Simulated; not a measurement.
# Fe4N: which magnetic order is lowest

Does Fe4N prefer parallel or opposed moments?

Method: PBEsol; plane-wave spin-polarised DFT, collinear, default PAW files, self-consistent single point.

In doubt: warnings of the run leave room for a lower electronic state (step 5), so energies may not be the lowest and differences between runs may mislead.

## (1) The starting structure

It takes space group Pm-3m (No. 221, cubic). The conventional cell has a = 3.674 Å, b = 3.674 Å, c = 3.674 Å, α = 90.00°, β = 90.00°, γ = 90.00°. Fe has 2 N at 1.84 Å nearest. Nearest to Fe lie 12 Fe at 2.60 Å. Nearest to N lie 6 Fe at 1.84 Å. Farther neighbours and most contacts between anions are not listed.

As a file:

```
Fe N
1.0
     3.67367    0.00000    0.00000
     0.00000    3.67367    0.00000
     0.00000    0.00000    3.67367
Fe N
4 1
Direct
  0.00000 0.50000 0.50000
  0.50000 0.50000 0.00000
  0.50000 0.00000 0.50000
  0.00000 0.00000 0.00000
  0.50000 0.50000 0.50000
```

## (2) Order 1, typed as ferro ++++

The first start has every moment pointing the same way.

input.yaml

```yaml
crystal:
  lattice:
    - [3.673673, 0.0, 0.0]
    - [0.0, 3.673673, 0.0]
    - [0.0, 0.0, 3.673673]
  atoms:
    - { symbol: Fe, position: [0.0, 0.5, 0.5], spin: 2.8 }
    - { symbol: Fe, position: [0.5, 0.5, 0.0], spin: 2.8 }
    - { symbol: Fe, position: [0.5, 0.0, 0.5], spin: 2.8 }
    - { symbol: Fe, position: [0.0, 0.0, 0.0], spin: 2.8 }
    - { symbol: "N", position: [0.5, 0.5, 0.5] }
magnetization:
  spin_polarized: true
kpoints:
  mp_grid: { grid: [10, 10, 10] }
hamiltonian:
  xc: pbesol
scf:
  occupations: { method: fermi_dirac, width: 0.1 }
checkpoint:
  write: ground.run
  compress: false
  write_wavefunctions: false
  write_every: 100000
```

On the command line:

```bash
> dft run input.yaml --threads 4 --pin off --max-ram 8192MiB --backend cpu --events-out ev --progress --plain --runs-dir out
```

Numbers of over 12 decimals in the logs are rounded to 6 here.

What it wrote:

```text
Engine: dft, aarch64-unknown-linux-gnu
Pseudopotentials: kind: paw
Pseudopotential: Fe, paw, valence charge 16, recommended cutoff 420 eV (normal), Fe.paw
Pseudopotential: N, paw, valence charge 5, recommended cutoff 420 eV (normal), N.paw
Functional definition: PBEsol
  exchange = pbesol_x
  correlation = pbesol_c
Crystal: 5 atoms, lattice volume = 49.579 Å³
Basis set: ecut = 420 eV, 949 PW (Γ)
Bands: 49, of which v1, the nominal top of the filled ones, is band 35 counted from 1 (34 counted from 0)
Symmetry: 48 space group operations
Space group: Pm-3m (ITA 221), of the structure as read, at distance tolerance 3.7e-5 Å
Magnetic group: BNS 221.92 (UNI 1594), of the structure as read, at distance tolerance 3.7e-5 Å
k-points: 56 of 1000
Non-local potential: Fe, projectors of the file, l = 0: 3, l = 1: 2, l = 2: 3, l = 3: 1
Non-local potential: N, projectors of the file, l = 0: 2, l = 1: 2, l = 2: 1
PAW form: soft (Blöchl's): semilocal exchange-correlation on the pseudo side does not see the compensation charge
PAW frozen core: Fe, regenerated for the run's functional, and the local potential with it (the file was generated under x = pbe(κ = 0.804, μ = 0.219515), c = pbe(β = 0.066725))
PAW frozen core: N, regenerated for the run's functional, and the local potential with it (the file was generated under x = pbe(κ = 0.804, μ = 0.219515), c = pbe(β = 0.066725))
PAW one-centre angular grid: Fe, 590 points (default); XC on 64 Gauss nodes
PAW one-centre angular grid: N, 110 points (default); XC on 64 Gauss nodes
Initial density: superposition of atomic densities (chi_scale 0.1, normalization cell, long waves kept (reshape's long-wave potential 0.01 eV rms))
Starting moments: Σ|m| = 11.2 μB on 4 of 5 sites
Initial wavefunctions: pseudopotential atomic-orbital guess
Functional: x = pbesol(κ = 0.804, μ = 0.123457), c = pbesol(β = 0.046)
SCF iter   1: F=—  HF=-18171.956975 eV  |F-HF|=—  |Δ(HF+E_count)|=         —  Δρ=9.46e-2 (↑9.46e-2 ↓3.12e-2)  dr2=3.83e0  dr2_m=1.12e0  M=8.721 μB ∫|m|=8.869 μB  β_m=0.30  ethr=3.10e-3  ⟨swp⟩=5.8  Hψ=17659  notcnv=0  defer=33
Mixer restart at iter 1: flushing history
preconditioner: auto → Kerker (q_TF=auto, 2.883 Å⁻¹)  [metal: Δε(μ)=0.002 eV  Ē_g=9.583 eV  σ=0.100 eV  W_gap=0.00  n_scr=18 (ndim 8)  ℏωp=32.1 eV  f_vac=0.000  D(μ)=6.28/eV (n_scr^D=80)]
spin=Collinear: Kerker preconditioning applied to the charge; magnetization (m = ρ↑ − ρ↓) channel mixes plain (no charge-response kernel on spin).
SCF iter   2: F=—  HF=-18171.383644 eV  |F-HF|=—  |Δ(HF+E_count)|=   5.73e-1  Δρ=3.75e-2 (↑3.75e-2 ↓2.28e-2)  dr2=4.17e-1  dr2_m=3.06e-1  M=9.167 μB ∫|m|=9.341 μB  β_m=0.38  ethr=3.10e-3  ⟨swp⟩=2.8  Hψ=8683  notcnv=0  defer=323
SCF iter   3: F=—  HF=-18172.972862 eV  |F-HF|=—  |Δ(HF+E_count)|=    1.59e0  Δρ=2.55e-2 (↑2.35e-2 ↓2.55e-2)  dr2=1.30e-1  dr2_m=2.34e-1  M=8.899 μB ∫|m|=9.123 μB  β_m=0.68  ethr=6.05e-4  ⟨swp⟩=2.0  Hψ=6557  notcnv=0  defer=324
SCF iter   4: F=—  HF=-18174.171307 eV  |F-HF|=—  |Δ(HF+E_count)|=    1.20e0  Δρ=2.88e-2 (↑2.15e-2 ↓2.88e-2)  dr2=6.35e-2  dr2_m=2.77e-1  M=8.405 μB ∫|m|=8.677 μB  β_m=0.84  ethr=1.88e-4  ⟨swp⟩=2.8  Hψ=10637  notcnv=0  defer=328
SCF iter   5: F=—  HF=-18174.505638 eV  |F-HF|=—  |Δ(HF+E_count)|=   3.34e-1  Δρ=2.78e-2 (↑2.78e-2 ↓2.21e-2)  dr2=3.28e-1  dr2_m=1.74e-1  M=7.891 μB ∫|m|=8.200 μB  β_m=0.82  ethr=9.20e-5  ⟨swp⟩=2.9  Hψ=12182  notcnv=0  defer=373
SCF iter   6: F=—  HF=-18174.457245 eV  |F-HF|=—  |Δ(HF+E_count)|=   4.84e-2  Δρ=1.45e-2 (↑1.45e-2 ↓5.24e-3)  dr2=3.71e-2  dr2_m=3.96e-2  M=7.572 μB ∫|m|=7.866 μB  β_m=0.80  ethr=9.20e-5  ⟨swp⟩=2.6  Hψ=11047  notcnv=0  defer=377
SCF iter   7: F=—  HF=-18174.449606 eV  |F-HF|=—  |Δ(HF+E_count)|=   7.64e-3  Δρ=7.23e-3 (↑7.23e-3 ↓4.70e-3)  dr2=3.08e-2  dr2_m=7.94e-3  M=7.569 μB ∫|m|=7.861 μB  β_m=0.90  ethr=5.38e-5  ⟨swp⟩=1.5  Hψ=6746  notcnv=0  defer=377
SCF iter   8: F=—  HF=-18174.451499 eV  |F-HF|=—  |Δ(HF+E_count)|=   1.89e-3  Δρ=3.56e-3 (↑3.56e-3 ↓2.72e-3)  dr2=2.46e-3  dr2_m=4.05e-3  M=7.632 μB ∫|m|=7.924 μB  β_m=0.95  ethr=4.46e-5  ⟨swp⟩=2.0  Hψ=7878  notcnv=0  defer=377
SCF iter   9: F=—  HF=-18174.450853 eV  |F-HF|=—  |Δ(HF+E_count)|=   6.46e-4  Δρ=5.95e-4 (↑5.95e-4 ↓5.88e-4)  dr2=4.66e-4  dr2_m=9.78e-6  M=7.592 μB ∫|m|=7.881 μB  β_m=0.97  ethr=3.57e-6  ⟨swp⟩=2.1  Hψ=7450  notcnv=0  defer=377
SCF iter  10: F=—  HF=-18174.450854 eV  |F-HF|=—  |Δ(HF+E_count)|=   1.42e-6  Δρ=4.98e-4 (↑1.52e-4 ↓4.98e-4)  dr2=1.29e-4  dr2_m=2.62e-5  M=7.604 μB ∫|m|=7.893 μB  β_m=0.99  ethr=6.75e-7  ⟨swp⟩=2.1  Hψ=7142  notcnv=0  defer=377
SCF iter  11: F=—  HF=-18174.450867 eV  |F-HF|=—  |Δ(HF+E_count)|=   1.24e-5  Δρ=1.11e-4 (↑1.11e-4 ↓6.80e-5)  dr2=1.26e-5  dr2_m=6.02e-7  M=7.596 μB ∫|m|=7.885 μB  β_m=0.94  ethr=1.87e-7  ⟨swp⟩=2.0  Hψ=7454  notcnv=0  defer=377
SCF iter  12: F=—  HF=-18174.450865 eV  |F-HF|=—  |Δ(HF+E_count)|=   1.34e-6  Δρ=2.87e-5 (↑2.87e-5 ↓1.46e-5)  dr2=3.12e-7  dr2_m=4.48e-8  M=7.597 μB ∫|m|=7.886 μB  β_m=0.97  ethr=1.83e-8  ⟨swp⟩=2.2  Hψ=7862  notcnv=0  defer=377
SCF iter  13: F=—  HF=-18174.450865 eV  |F-HF|=—  |Δ(HF+E_count)|=   9.04e-8  Δρ=8.89e-6 (↑6.40e-6 ↓8.89e-6)  dr2=9.99e-8  dr2_m=1.25e-9  M=7.597 μB ∫|m|=7.886 μB  β_m=0.90  ethr=4.53e-10  ⟨swp⟩=2.0  Hψ=8826  notcnv=0  defer=377
SCF iter  14: F=-18174.450865 eV  HF=-18174.450865 eV  |F-HF|=3.07e-8  |Δ(HF+E_count)|=   1.53e-8  Δρ=5.29e-6 (↑3.11e-6 ↓5.29e-6)  dr2=3.12e-8  dr2_m=9.23e-10  M=7.597 μB ∫|m|=7.886 μB  ethr=1.45e-10  ⟨swp⟩=1.3  Hψ=12847  notcnv=0
SCF 1 converged in 14 iterations: F = -18174.450865 eV  dr2 = 3.12e-8
  greatest PAW one-centre occupation: 1.003 electrons in one spin orbital (limit 2), on the Fe atom at site 3 (counted from 0), in its partial waves of l = 1
SCF converged after 14 iterations
Magnetization: 7.5973 μB (38.2986 up, 30.7014 down)
Absolute magnetization: 7.8860 μB (∫|ρ↑−ρ↓|, with the PAW one-centre terms)
Spin contamination: 0.0825 ħ² per cell (⟨S²⟩ above its minimum at these occupations)
Per-site moments (μB) at R_I (Å): [(1.451590, 0.75769505625), (1.451590, 0.75769505625), (1.451590, 0.75769505625), (2.950358, 1.071543), (-0.00682283, 0.75769505625)]
Free energy (F): -18174.450865 eV
Harris-Foulkes:  -18174.450865 eV  (|F-HF|=3.07e-8)
Internal energy: -18174.266602 eV  (E = F + TS)
E sigma→0 (E₀):  -18174.358734 eV
Entropy (-TS):   -0.184263 eV (-36.853 meV/atom)
Fermi energy:    18.814455 eV
--- Per-component energies (eV) ---
  E_band       = -809.303601
  E_kinetic    = 1543.145953
  E_local      = -8553.694826  (includes V_loc(G=0)·N_el)
  E_nonlocal   = 925.663496
  E_hartree    = 3583.467775
  E_xc         = -530.306905
  E_vxc        = -684.909835  (∫ρ·V_xc dr)
  E_paw        = -5461.296012  (= ΣΔE_a)
  E_vpaw       = -1206.458267  (= ΣTr[D̂ρ^β])
  E_aug_tail   = 0.003361  (compensation charges beyond the density's cutoff)
  E_ewald      = -9681.994350
  E_core_change = 0.744906  (= ΣΔE_core)
  E_smearing   = -0.184263  (= −TS)
  E_closure    = 0.000000  (closes the sum)
  Σ components = -18174.450865   (vs F -18174.450865, Δ=0.00e0)
```

Elapsed: 6.2 s, on 4 threads of Arm Neoverse V2, shared host; peak memory 0.56 GiB; 23 s of CPU time.

The column dr2 measures how far the density is from self-consistency, as an energy; F and HF (Harris–Foulkes) agree once it is small.

Site moment by atom:

```
atom  site moment (μB)
 Fe1              1.45
 Fe2              1.45
 Fe3              1.45
 Fe4              2.95
  N5             -0.01
```

The run ends ferromagnetic, with moments up to 2.95 μB.

## (3) Start 2: antiferro ++−−

Now an order with opposed moments, at the same cutoff and smearing.

input.yaml, the sections that differ from step 2:

```yaml
crystal:
  lattice:
    - [3.673673, 0.0, 0.0]
    - [0.0, 3.673673, 0.0]
    - [0.0, 0.0, 3.673673]
  atoms:
    - { symbol: Fe, position: [0.0, 0.5, 0.5], spin: 2.8 }
    - { symbol: Fe, position: [0.5, 0.5, 0.0], spin: 2.8 }
    - { symbol: Fe, position: [0.5, 0.0, 0.5], spin: -2.8 }
    - { symbol: Fe, position: [0.0, 0.0, 0.0], spin: -2.8 }
    - { symbol: "N", position: [0.5, 0.5, 0.5] }
# magnetization, kpoints, hamiltonian, scf, checkpoint: as in step 2
```

What it wrote:

```text
[...]
Crystal: 5 atoms, lattice volume = 49.579 Å³
Basis set: ecut = 420 eV, 949 PW (Γ)
Bands: 49, of which v1, the nominal top of the filled ones, is band 35 counted from 1 (34 counted from 0)
Symmetry: 16 space group operations
[...]
k-points: 126 of 1000
[...]
Starting moments: Σ|m| = 11.2 μB on 4 of 5 sites
Starting magnetic order: compensated ferrimagnet; no operation exchanges its spin sublattices
[...]
SCF iter   1: F=—  HF=-18172.422381 eV  |F-HF|=—  |Δ(HF+E_count)|=         —  Δρ=1.30e-1 (↑1.30e-1 ↓8.49e-2)  dr2=4.63e0  dr2_m=4.07e0  M=-1.148 μB ∫|m|=7.383 μB  β_m=0.30  ethr=3.10e-3  ⟨swp⟩=5.3  Hψ=40117  notcnv=0  defer=331
[...]
SCF iter  20: F=-18174.450865 eV  HF=-18174.450865 eV  |F-HF|=4.70e-8  |Δ(HF+E_count)|=   3.44e-9  Δρ=6.58e-6 (↑6.58e-6 ↓3.64e-6)  dr2=4.65e-8  dr2_m=1.94e-9  M=-7.597 μB ∫|m|=7.886 μB  ethr=1.67e-11  ⟨swp⟩=1.2  Hψ=34049  notcnv=0
SCF 1 converged in 20 iterations: F = -18174.450865 eV  dr2 = 4.65e-8
[...]
WARN: the starting moments were not kept: 2 of 4 ended reversed and 2 kept their direction, counting a site from 0.1 μB. The largest reversed, site 0 (counted from 0, in the order of the report's site_moments_mub), started with +2.8 μB and closes at -1.5e0 μB in its sphere. The starting moments cancel, and the net magnetisation is 7.6e0 μB in size, over 0.1 of its absolute magnetisation of 7.8e0 μB. The SCF closed on [...]
SCF converged after 20 iterations
Magnetization: -7.5973 μB (30.7013 up, 38.2987 down)
Absolute magnetization: 7.8861 μB (∫|ρ↑−ρ↓|, with the PAW one-centre terms)
[...]
Per-site moments (μB) at R_I (Å): [(-1.451616, 0.75769505625), (-1.451616, 0.75769505625), (-1.451628, 0.75769505625), (-2.950300, 1.071543), (0.00682594, 0.75769505625)]
Free energy (F): -18174.450865 eV
[...]
Internal energy: -18174.266604 eV  (E = F + TS)
E sigma→0 (E₀):  -18174.358734 eV
Entropy (-TS):   -0.184261 eV (-36.852 meV/atom)
Fermi energy:    18.814406 eV
[...]
```

The job ended after 19 s (4 threads; peak memory 0.77 GiB).

Site moment by atom:

```
atom  site moment (μB)
 Fe1             -1.45
 Fe2             -1.45
 Fe3             -1.45
 Fe4             -2.95
  N5              0.01
```

The run ends ferromagnetic, with moments up to 2.95 μB; some typed moments turned over.

## (4) Start 3: antiferro q=(1/2,1/2,1/2) +−+−+−+−

Wavevectors q are in fractions of the reciprocal vectors of the first cell as typed.

The cell is doubled to 10 atoms to hold this order.

input.yaml, the sections that differ from step 3:

```yaml
crystal:
  lattice:
    - [7.347346, 0.0, 0.0]
    - [3.673673, 3.673673, 0.0]
    - [3.673673, 0.0, 3.673673]
  atoms:
    - { symbol: Fe, position: [0.5, 0.5, 0.5], spin: 2.8 }
    - { symbol: Fe, position: [0.0, 0.5, 0.5], spin: -2.8 }
    - { symbol: Fe, position: [0.0, 0.5, 0.0], spin: 2.8 }
    - { symbol: Fe, position: [0.5, 0.5, 0.0], spin: -2.8 }
    - { symbol: Fe, position: [0.0, 0.0, 0.5], spin: 2.8 }
    - { symbol: Fe, position: [0.5, 0.0, 0.5], spin: -2.8 }
    - { symbol: Fe, position: [0.0, 0.0, 0.0], spin: 2.8 }
    - { symbol: Fe, position: [0.5, 0.0, 0.0], spin: -2.8 }
    - { symbol: "N", position: [0.75, 0.5, 0.5] }
    - { symbol: "N", position: [0.25, 0.5, 0.5] }
kpoints:
  mp_grid: { grid: [5, 10, 10] }
# magnetization, hamiltonian, scf, checkpoint: as in step 3
```

What it wrote:

```text
[...]
Crystal: 10 atoms, lattice volume = 99.159 Å³
Basis set: ecut = 420 eV, 1917 PW (Γ)
Bands: 97, of which v1, the nominal top of the filled ones, is band 69 counted from 1 (68 counted from 0)
Symmetry: 12 space group operations
[...]
k-points: 58 of 500
[...]
Starting moments: Σ|m| = 22.4 μB on 8 of 10 sites
[...]
k-point 0 ↑: bands = [... 65 lower, 19.0214, 19.1747, 19.1747, 19.8523, 19.8523, 19.8523, 19.9354, 19.9354, ... 24 higher]
  k-point 1 ↑: bands = [... 65 lower, 19.0088, 19.1658, 19.2199, 19.7946, 19.8935, 19.8935, 19.9310, 20.0107, ... 24 higher]
  k-point 2 ↑: bands = [... 65 lower, 18.9900, 19.1484, 19.1671, 19.6198, 19.8057, 19.8057, 19.8345, 19.9281, ... 24 higher]
  k-point 57 ↓: bands = [... 65 lower, 17.7032, 17.7500, 18.4066, 18.4141, 18.6303, 18.6673, 18.7017, 19.0146, ... 24 higher]
[key lines of the parts left out:]
SCF converged after 2 iterations
Magnetization: -6.4519 μB (65.7741 up, 72.2259 down)
Free energy (F): -36348.159436 eV
Fermi energy:    18.891962 eV
```

Elapsed: 4.1 min, on 4 threads; peak memory 4.1 GiB; 16 min of CPU time.

Site moment by atom:

```csv
atom,site moment (μB)
Fe1,-0.94
Fe2,-0.94
Fe3,-0.94
Fe4,-0.94
Fe5,-0.94
Fe6,-0.94
Fe7,2.54
Fe8,-2.99
N9,0.02
N10,0.02
```

The run ends ferrimagnetic, with moments up to 2.99 μB; some typed moments turned over, 74.2 meV an atom above the first run in free energy.

## (5) Order 4, typed as antiferro q=(0,0,1/2) +−+−−+−+

A self-consistent run from these starting moments shows which magnetic state they lead to.

The cell is doubled to 10 atoms to hold this order.

This run holds the same structure in another cell (a 7.347 → 3.674 Å, b 5.195 → 3.674 Å, c 5.195 → 7.347 Å, α 60.0 → 90.0°, β 45.0 → 90.0°, γ 45.0 → 90.0°).

input.yaml, the sections that differ from step 4:

```yaml
crystal:
  lattice:
    - [3.673673, 0.0, 0.0]
    - [0.0, 3.673673, 0.0]
    - [0.0, 0.0, 7.347346]
  atoms:
    - { symbol: Fe, position: [0.0, 0.5, 0.25], spin: 2.8 }
    - { symbol: Fe, position: [0.0, 0.5, 0.75], spin: -2.8 }
    - { symbol: Fe, position: [0.5, 0.5, 0.0], spin: 2.8 }
    - { symbol: Fe, position: [0.5, 0.5, 0.5], spin: -2.8 }
    - { symbol: Fe, position: [0.5, 0.0, 0.25], spin: -2.8 }
    - { symbol: Fe, position: [0.5, 0.0, 0.75], spin: 2.8 }
    - { symbol: Fe, position: [0.0, 0.0, 0.0], spin: -2.8 }
    - { symbol: Fe, position: [0.0, 0.0, 0.5], spin: 2.8 }
    - { symbol: "N", position: [0.5, 0.5, 0.25] }
    - { symbol: "N", position: [0.5, 0.5, 0.75] }
kpoints:
  mp_grid: { grid: [10, 10, 5] }
# magnetization, hamiltonian, scf, checkpoint: as in step 4
```

What it wrote:

```text
[...]
Crystal: 10 atoms, lattice volume = 99.159 Å³
Basis set: ecut = 420 eV, 1921 PW (Γ)
Bands: 97, of which v1, the nominal top of the filled ones, is band 69 counted from 1 (68 counted from 0)
Symmetry: 8 space group operations
[...]
k-points: 63 of 500 (time reversal used)
[...]
Starting moments: Σ|m| = 22.4 μB on 8 of 10 sites
[...]
Free energy (F): -36348.901730 eV
[...]
Internal energy: -36348.533204 eV  (E = F + TS)
E sigma→0 (E₀):  -36348.717467 eV
Entropy (-TS):   -0.368526 eV (-36.853 meV/atom)
Fermi energy:    18.814430 eV
[...]
[key lines of the parts left out:]
SCF converged after 16 iterations
Magnetization: 15.1947 μB (76.5974 up, 61.4026 down)
```

The job ended after 1.8 min (4 threads; peak memory 1.2 GiB).

The run ends ferromagnetic, with moments up to 2.95 μB; some typed moments turned over.

## (6) Order 5, typed as antiferro q=(0,0,1/2) +−+−+−+−

The density is converged from the given moments; the state reached depends on that start.

This order needs a doubled cell of 10 atoms.

input.yaml, the sections that differ from step 5:

```yaml
crystal:
  lattice:
    - [3.673673, 0.0, 0.0]
    - [0.0, 3.673673, 0.0]
    - [0.0, 0.0, 7.347346]
  atoms:
    - { symbol: Fe, position: [0.0, 0.5, 0.25], spin: 2.8 }
    - { symbol: Fe, position: [0.0, 0.5, 0.75], spin: -2.8 }
    - { symbol: Fe, position: [0.5, 0.5, 0.0], spin: 2.8 }
    - { symbol: Fe, position: [0.5, 0.5, 0.5], spin: -2.8 }
    - { symbol: Fe, position: [0.5, 0.0, 0.25], spin: 2.8 }
    - { symbol: Fe, position: [0.5, 0.0, 0.75], spin: -2.8 }
    - { symbol: Fe, position: [0.0, 0.0, 0.0], spin: 2.8 }
    - { symbol: Fe, position: [0.0, 0.0, 0.5], spin: -2.8 }
    - { symbol: "N", position: [0.5, 0.5, 0.25] }
    - { symbol: "N", position: [0.5, 0.5, 0.75] }
# magnetization, kpoints, hamiltonian, scf, checkpoint: as in step 5
```

What it wrote:

```text
[...]
Crystal: 10 atoms, lattice volume = 99.159 Å³
Basis set: ecut = 420 eV, 1921 PW (Γ)
Bands: 97, of which v1, the nominal top of the filled ones, is band 69 counted from 1 (68 counted from 0)
Symmetry: 8 space group operations
[...]
k-points: 63 of 500 (time reversal used)
[...]
Starting moments: Σ|m| = 22.4 μB on 8 of 10 sites
[...]
Free energy (F): -36348.734459 eV
[...]
Internal energy: -36348.409836 eV  (E = F + TS)
E sigma→0 (E₀):  -36348.572148 eV
Entropy (-TS):   -0.324623 eV (-32.462 meV/atom)
Fermi energy:    18.886514 eV
[...]
[key lines of the parts left out:]
SCF converged after 40 iterations
Magnetization: 0.0000 μB (69.0000 up, 69.0000 down)
```

The job ended after 4.5 min (4 threads; peak memory 3.9 GiB; 18 min of CPU time).

The run ends antiferromagnetic, with moments up to 2.93 μB; some typed moments fell under 0.15 μB, 16.7 meV an atom above the first run in free energy.

## (7) Energies of the orders

Lowest of the starts tried; no proof of the ground state; «order kept» is no where a typed moment turned over or fell under 0.15 μB. Ranking, by row:

```
                       typed order        final state  order kept  energy over the lowest (meV an atom)  energy (meV a magnetic atom)  largest moment (μB)  net moment (μB a cell)  atoms
    antiferro q=(0,0,1/2) +-+--+-+      ferromagnetic          no                                     0                             0                 2.95                    15.2     10
                        ferro ++++      ferromagnetic         yes                                     0                             0                 2.95                   7.597      5
                    antiferro ++--      ferromagnetic          no                                     0                             0                 2.95                  -7.597      5
    antiferro q=(0,0,1/2) +-+-+-+-  antiferromagnetic          no                                 16.73                         20.91                2.934                       0     10
antiferro q=(1/2,1/2,1/2) +-+-+-+-      ferrimagnetic          no                                 74.23                         92.79                2.991                  -6.452     10
```

## (8) What came out

* lowest state found: ferromagnetic (typed antiferro q=(0,0,1/2) +−+−−+−+)
* largest site moment in that state: 2.95 μB
* net moment a cell in that state: 15.2 μB
* next state: antiferromagnetic, 20.9 meV a magnetic atom higher

What this shows: Of the runs that finished, the ferromagnetic state from the start «antiferro q=(0,0,1/2) +−+−−+−+» lies lowest, with moments up to 2.95 μB, 21 meV a magnetic atom below the next, an antiferromagnetic state. 4 of 5 starts lost or turned typed moments, so their energies belong to the state reached, not the one typed.

To bear in mind: Only free energies at a smearing of 0.1 eV are compared; with states at the Fermi level the differences shift at zero width. Only 3 distinct collinear end states were compared; further patterns, canted and longer-period orders are not in the ranking. The cell is a computed entry of a database, at its computed volume; whether it is the phase that this substance takes at low temperature was not checked, so the results belong to this structure alone.

[Logs and program files are shortened in this print: banners, set-up blocks, solver, clock and traceback lines can be left out without a mark of their own.]

[Logs are printed without paths, hosts, clocks, repeated set-up lines and the standing remarks that a program may print on its own settings, such as how far it seeks lower states.]

[Hosts, paths, dates, database ids (printed as entryN), source tags and the programs' standing remarks are cut or masked in the printed files.]

[Where a cell is said to come from a database of computed structures, the database is the Materials Project.]
